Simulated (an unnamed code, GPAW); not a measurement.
# Reading EPR parameters

A 3d ion replaces Al in Al2O3, and the cell's charge is +0. A calculation (PBE+U, spin-orbit coupling in second variation, the unnamed code) gives:

* S: 5/2
* g: 2.0102, 2.0104, 2.0104
* D: +0.219 cm⁻¹ (+6.56 GHz)
* E: +412 MHz
* moment in its sphere: 3.83 μB

**Question.** Which ion is it, and why?

The centre is Fe³⁺ on a Al site. The spin sits on Fe, with 6 O at 1.91 to 2.10 Å round it. The site and the cell's charge make the ion 3+. The high-spin ion of that charge with S = 5/2 in this row is Fe³⁺ high-spin d⁵. Low-spin ions are left aside. The shift from the free-electron value is small, as for a half-filled shell without orbital momentum.

Measured cost of this study's runs, whether or not they are used above, on shared hosts:

| program | run | level | formula | atoms | charge | k-mesh | cutoff | hardware | runs | wall time |
| --- | --- | --- | --- | --- | --- | --- | --- | --- | --- | --- |
| unnamed code | relaxation of atoms and fields at the nuclei | PBE+U, spin-polarised | Al7FeO12 | 20 | 0 | 2×2×2 | 420 eV | 8 threads of Arm Neoverse V2 | 1 | 9.6 s |
| unnamed code | SCF, magnetic anisotropy and fields at the nuclei | PBE+U, spin-polarised | Al7FeO12 | 20 | 0 | 2×2×2 to 4×4×3 | 420 eV to 1380 eV | 8 threads of Arm Neoverse V2 | 7 | 37 to 89 s each |
| unnamed code | relaxation of atoms and fields at the nuclei | PBE+U, spin-polarised | Al3FeO6 | 10 | 0 | 3×3×3 | 420 eV | 8 threads of Arm Neoverse V2 | 1 | 5.9 s |
| unnamed code | SCF, magnetic anisotropy and fields at the nuclei | PBE+U, spin-polarised | Al3FeO6 | 10 | 0 | 4×4×4 | 420 eV | 8 threads of Arm Neoverse V2 | 1 | 21 s |
| unnamed code | SCF, magnetic anisotropy and fields at the nuclei | PBE, spin-polarised | Al7FeO12 | 20 | 0 | 3×3×2 | 420 eV | 8 threads of Arm Neoverse V2 | 1 | 45 s |
| unnamed code | SCF, magnetic anisotropy and fields at the nuclei | LDA, spin-polarised | Al7FeO12 | 20 | 0 | 3×3×2 | 420 eV | 8 threads of Arm Neoverse V2 | 1 | 23 s |
| unnamed code | SCF, magnetic anisotropy and fields at the nuclei | r2SCAN, spin-polarised | Al7FeO12 | 20 | 0 | 3×3×2 | 500 eV | 8 threads of Arm Neoverse V2 | 1 | 41 s |
| unnamed code | SCF, magnetic anisotropy and fields at the nuclei (altered settings) | PBE+U, spin-polarised | Al7FeO12 | 20 | -1 to 0 | 3×3×2 | 420 eV | 8 threads of Arm Neoverse V2 | 4 | 42 s to 1.7 min each |
| unnamed code | SCF, magnetic anisotropy and fields at the nuclei | PBEsol+U, spin-polarised | Al7FeO12 | 20 | 0 | 3×3×2 | 420 eV | 8 threads of Arm Neoverse V2 | 1 | 43 s |
| unnamed code | SCF and fields at the nuclei | HSE06, spin-polarised | Al7FeO12 | 20 | 0 | 2×2×2 | 420 eV | 8 threads of Arm Neoverse V2 | 1 | 4.3 min |

[Hosts, paths, dates, database ids (printed as entryN), source tags and the programs' standing remarks are cut or masked in the printed files.]
